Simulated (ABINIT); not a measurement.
A series of runs on SnS2 (Berndtite-2T).

The database entry behind the starting cell differs from later determinations by our own check (c about 0.5 % short), so it need not match the best structure at ambient conditions.

```xyz
3
Lattice="3.6390 0.0000 0.0000 -1.8195 3.1515 0.0000 0.0000 0.0000 5.8680" Properties=species:S:1:pos:R:3 pbc="T T T"
Sn    0.0000    0.0000    0.0000
S     0.0000    2.1010    1.4670
S     1.8195    1.0505    4.4010
```

The cell and positions come from the Crystallography Open Database and are kept as given unless a step says otherwise.

One G0W0 run on LDA (3×3×2 mesh, 160 bands, screening to 130.6 eV, Godby-Needs plasmon pole) corrected all points of the mesh. The rows give the highest filled level at some of them and its correction, each set counted from its own valence top. Program: ABINIT 10.8.3.

| k point | LDA level (eV) | correction (eV) |
| --- | --- | --- |
| (0.333, 0.333, 0.000) | -1.482 | -0.014 |
| (0.333, 0.000, 0.500) | -0.5494 | 0.012 |
| (0.333, 0.333, 0.500) | -0.3644 | 0.003 |
| Γ | 0 | 0.000 |

Question: Fit the values against the LDA level by a straight line and predict the withheld point, (0.000, 0.000, 0.500) (LDA level = -0.2373). How good is the prediction?

Least squares: the means are x = -0.5989 and y = 0.000 eV; Σ(x − x̄)(y − ȳ) = 0.01386 and Σ(x − x̄)² = 1.196, so the slope is 0.01159.

correction: 0.007 +0.01159 x eV, with an r.m.s. residual of 0.007 eV. It predicts 0.005 eV; the run gave 0.027 eV, a miss of +0.022 eV, 53 % of the range of the series. The form is too simple for this series.

A rigid shift has slope zero. Here the highest filled band is stretched by 1.2 %, and over these points the correction spans 0.04 eV.

Limits: not at the basis limit; no spin-orbit coupling; coarse k mesh.

Wall times in the study that this comes from, which may hold more runs than are used here (ABINIT, LDA, SnS2, 3 atoms, cutoff 38 Ha), all on 4 MPI ranks of Arm Neoverse V1, shared host:

| run | k-mesh | bands | screening cutoff | frequencies | wall time |
| --- | --- | --- | --- | --- | --- |
| SCF | 6×6×4 | – | – | – | 26 s |
| states at fixed density | 3×3×2 | 176 | – | – | 64 s |
| screening | 3×3×2 | 160 | 4.8 Ha | plasmon pole | 31 s |
| G0W0 self-energy | 3×3×2 | 160 | 4.8 Ha | plasmon pole | 69 s |

Each time is that of one step. Some steps read the files of earlier runs, which need not all be listed here.

[Paths, hosts, dates, memory and timing lines, banners, echoed tables and standing remarks are left out of the program output.]

[Logs are printed without paths, hosts, clocks, repeated set-up lines and the standing remarks that a program may print on its own settings, such as how far it seeks lower states.]

[Runs of the session that timed out or met a known fault of the program may be left out.]

[Hosts, paths, dates, database ids (printed as entryN), source tags and the programs' standing remarks are cut or masked in the printed files.]

[G0W0 gaps are taken among the corrected bands and points alone; a level outside them can change the order at an edge.]

[Where the unnamed code stands beside ABINIT at settings called matched, ABINIT's density can come from a denser mesh and the files from another edition; pairs whose starting gaps differed by over 0.03 eV were left out, so agreement reads better than it is.]
